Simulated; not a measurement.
# Charge state −1 of V_O in SnO2 (P4_2/mnm), part 3 of 3

How does the lattice of SnO2 (P4_2/mnm) respond to V_O at charge −1, and which states lie at the filling edge? The model is a cell of 72 host atoms with 1 O taken out.

Plane-wave PAW DFT, PBEsol; relaxation and single points of a defect supercell at fixed charge in a uniform background.

So far: Set-up; Relaxation, PBEsol; Single point.

## Step 4: A variation

Level of this step: plane-wave PAW DFT, PBEsol; relaxation of a defect supercell at fixed charge, one choice changed; PAW set soft_1.

The first relaxation is repeated from another random start, with a change in its input.

The input, qm1_M1.try0/input.yaml:

```yaml
crystal:
  lattice:
    - [4.76829321, 0.0, 0.0]
    - [0.0, 4.76893569, 0.0]
    - [0.0, 0.0, 3.21137958]
  atoms:
    - { symbol: Sn, position: [0.5, 0.5, 0.5] }
    - { symbol: Sn, position: [0.0, 0.0, 0.0] }
    - { symbol: O, position: [0.3062512, 0.30634092, 0.0] }
    - { symbol: O, position: [0.8062512, 0.19365908, 0.5] }
    - { symbol: O, position: [0.1937488, 0.80634092, 0.5] }
    - { symbol: O, position: [0.6937488, 0.69365908, 0.0] }
  supercell: [2, 2, 3]
  defects: [{ vacancy: 27 }]
total_charge: -1
basis:
  ecutwfc: 420
  xc_grid: 2
hamiltonian:
  xc: pbesol
  pseudopotentials: { kind: paw, paw: { folder: soft_1 }, xc_functional: pbe }
kpoints:
  mp_grid: { grid: [1, 1, 1], shift: [0.25, 0.25, 0.25] }
magnetization:
  spin_polarized: true
  initial_magnetization: 1
  spin_locking: { lock_magnetization: hard }
scf:
  occupations: { method: cold, width: 0.05 }
  max_iter: 60
output:
  forces: true
  charged_corrections:
    epsilon: [4.6, 4.6, 4.91]
    static_epsilon: [13.48, 13.48, 10.41]
    defect_position: [0.403126, 0.59683, 0.5]
relax:
  f_tol: 0.02
  max_steps: 40
  random_displacement: { amplitude: 0.05, seed: 6488 }
```

Launch:

```bash
> dft run input.yaml --threads 4 --pin off --max-ram 15073MiB --backend cpu --events-out ev --progress --plain --runs-dir out
```

Numbers of over 12 decimals in the logs are rounded to 6 here.

Output:

```text
[...]
Crystal: 71 atoms, lattice volume = 876.309 Å³
Basis set: ecut = 420 eV, 17113 PW (Γ), exchange–correlation on 128×128×144 points (8 copies of the dense FFT grid, shifted against one another)
Bands: 381, of which v1, the nominal top of the filled ones, is band 310 counted from 1 (309 counted from 0)
Symmetry: 1 space group operations
k-points: 1
[...]
Starting moments: Σ|m| = 1 μB on 71 of 71 sites
[...]
SCF iter   1: F=—  HF=-169149.088881 eV  |F-HF|=—  |Δ(HF+E_count)|=         —  Δρ=3.30e-2 (↑3.20e-2 ↓3.30e-2)  dr2=2.78e1  dr2_m=7.68e-3  M=1.000 μB ∫|m|=1.012 μB  β_m=0.30  ethr=3.10e-3  ⟨swp⟩=5.0  Hψ=2765  notcnv=0  defer=106
[...]
SCF iter   9: F=-169143.522195 eV  HF=-169143.522195 eV  |F-HF|=3.50e-7  |Δ(HF+E_count)|=   8.12e-6  S|Δr|=    0.00e0  Δρ=8.70e-6 (↑8.65e-6 ↓8.70e-6)  dr2=2.47e-6  dr2_m=6.96e-10  M=1.000 μB ∫|m|=1.044 μB  ethr=1.62e-9  ⟨swp⟩=3.0  Hψ=1916  notcnv=0
SCF 1 converged in 9 iterations: F = -169143.522195 eV  dr2 = 2.47e-6
[...]
relax step   1: F+E_penalty+E_count = -169143.52219517 eV  Δ(F+E_penalty+E_count) = +0.000e0 eV  max|allowed force component| = 1.948e0 eV/Å  Δτ_max = 0.0000 Å  (9 SCF iters, dr2 threshold 1.00e-5 eV, accepted)
[...]
relax step   2: F+E_penalty+E_count = -169144.88107620 eV  Δ(F+E_penalty+E_count) = -1.359e0 eV  max|allowed force component| = 9.016e-1 eV/Å  Δτ_max = 0.0918 Å  (6 SCF iters, dr2 threshold 1.00e-4 eV, accepted)
[...]
atom  27  O      0.00388542    -0.00492435     0.00233152
  [... 4 atoms left out ...]
  atom  32  O      0.00441121     0.00178013    -0.00130661
  [... 2 atoms left out ...]
  atom  35  O      0.00051124    -0.00097911    -0.00035235
  [... 10 atoms left out ...]
  atom  46  O      0.00022215    -0.00138084    -0.00245132
  [... 14 atoms left out ...]
  atom  61  Sn    -0.01132292     0.01102032     0.00177099
  atom  62  O      0.00332429     0.00055967    -0.00434365
  [... 4 atoms left out ...]
  atom  67  Sn    -0.00159289     0.00149151    -0.00013240
  atom  68  O     -0.00211112    -0.00236024     0.00130212
  [... 3 atoms left out ...]
  max |Σ_I F_I| component: 6.35e-5 eV/Å
[...]
--- Band table (eV) ---
[...]
--- Relaxed structure (8 steps of the walk, 7 accepted, 0 SCFs on fresh bases) ---
  F+E_penalty+E_count = -169145.16577647 eV   max|allowed force component| = 1.222e-2 eV/Å
  atoms:
    - { symbol: Sn, position: [0.249512, 0.250501, 0.166519] }
    - { symbol: Sn, position: [-0.000808, 0.000965, -9.448720383265096e-5] }
[...]
- { symbol: O, position: [0.344496, 0.347711, 0.665243] }
[...]
- { symbol: Sn, position: [0.251185, 0.748933, 0.499884] }
    [... 1 atom left out ...]
    - { symbol: O, position: [0.156714, 0.649474, 0.333905] }
[...]
- { symbol: O, position: [0.156750, 0.649309, 0.665565] }
[...]
- { symbol: O, position: [0.350785, 0.843283, 0.665891] }
    [... 10 atoms left out ...]
    - { symbol: O, position: [0.597849, 0.402359, 0.499931] }
    [... 14 atoms left out ...]
    - { symbol: Sn, position: [0.494917, 0.505284, 0.338019] }
    - { symbol: O, position: [0.652241, 0.655756, 0.334696] }
    [... 4 atoms left out ...]
    - { symbol: Sn, position: [0.494508, 0.505615, 0.661593] }
    - { symbol: O, position: [0.651508, 0.656550, 0.665055] }
    [... 3 atoms left out ...]
[key lines of the parts left out:]
SCF converged after 8 iterations
Magnetization: 1.0000 μB (310.0000 up, 309.0000 down)
Free energy (F): -169145.165776 eV
Fermi energy:    11.401224 (↑ 11.701661, ↓ 10.728328) eV
```

Wall time 4.2 min (4 threads of Arm Neoverse V2, shared host); peak memory 3.4 GiB; 16 min of CPU time.

What was changed: wide smearing. The energy moves by 0.1 meV alone, so this change doesn't matter here.

From the caveats of place-levels on the PBEsol run of this state at a 2×2×2 shifted mesh, each cut to its opening words:

- charge −1 (1 μB): it parts from the run at its places by a charge that spreads by about 3.6 Å along one vector (1.7 Å or more is wide), by its potential at epsilon [4.6, 4.6, [...]
- charge −1 (1 μB): a band-filling correction moves a carrier to the host's band edge, which changes its energy by -1.446 eV
- charge −1 (1 μB): its displacements don't fall off away from the defect: farther atoms stand 0.017 Å off the host's places
- charge −1 (1 μB): its moments are held at its close (magnetization.spin_locking), by a field of 0.017 eV a Bohr magneton, and its energy and levels are of the state that this [...]

## Step 5: Results

```json
{
 "charge": "−1",
 "total moment": "1.00 μB, locked in the input",
 "energy gained in the first finished relaxation of this state as set up": "1.35 eV, from the randomly displaced start",
 "largest displacement from the ideal sites": "0.09 Å",
 "atoms nearest to the centre": "Sn 1.98, Sn 1.99, Sn 2.05, O 2.63, O 2.88, O 2.88, O 2.88, O 2.89, O 2.91, O 2.91, O 2.91, O 2.92 Å",
 "states at the filling edge": "highest filled above lowest empty"
}
```

In words: At charge −1 the cell relaxes by 1.35 eV from its start (a figure that depends in part on that start) in its first finished relaxation; after the last one (PBEsol) atoms stand up to 0.09 Å from the ideal sites. place-levels (PBEsol) holds charge −1 at 1 μB, and puts (0/−1) at 0.95 eV (with band filling) (no change of the lowest state) above the valence top, with a gap of 0.92 eV. The energy fell by 1.350 eV from the randomly displaced start; against the sites as typed, Sn67 ends farthest off, by 0.09 Å, once the mean shift is taken out. Against a neutral run at the same places, place-levels reads the difference in charge as wide (3.64 Å where it is widest against the cell, wide from 1.67 Å); the carrier so read can be that of either run. Under PBEsol at a 2×2×2 shifted mesh, the highest filled level lies above the lowest empty one, over k-points or spin channels, under a smearing of 0.01 eV. Under PBEsol at a 2×2×2 shifted mesh, the place-levels run that reads this state adds a band-filling term of -1.45 eV, which it does where it finds carriers beyond a band edge of the host. Under PBEsol the spin or a carrier reads as spread out; as far as it is, those hyperfine couplings shrink as the cell grows and aren't those of a centre alone. Keep in mind: PBEsol makes the gap too small and tends to spread out bound carriers; spin–orbit coupling, which can matter with heavy atoms, is left out; force components of up to 0.10 eV/Å remain in a run at the final settings.

[Logs are printed without paths, hosts, clocks, repeated set-up lines and the standing remarks that a program may print on its own settings, such as how far it seeks lower states.]

[Hosts, paths, dates, database ids (printed as entryN), source tags and the programs' standing remarks are cut or masked in the printed files.]

[A defect's name tells the site on which it was built; relaxed atoms can leave that site.]

[For some hosts the program warned that the k-mesh of the response run may be too coarse for force constants and the static dielectric constant; such warnings are not shown here.]
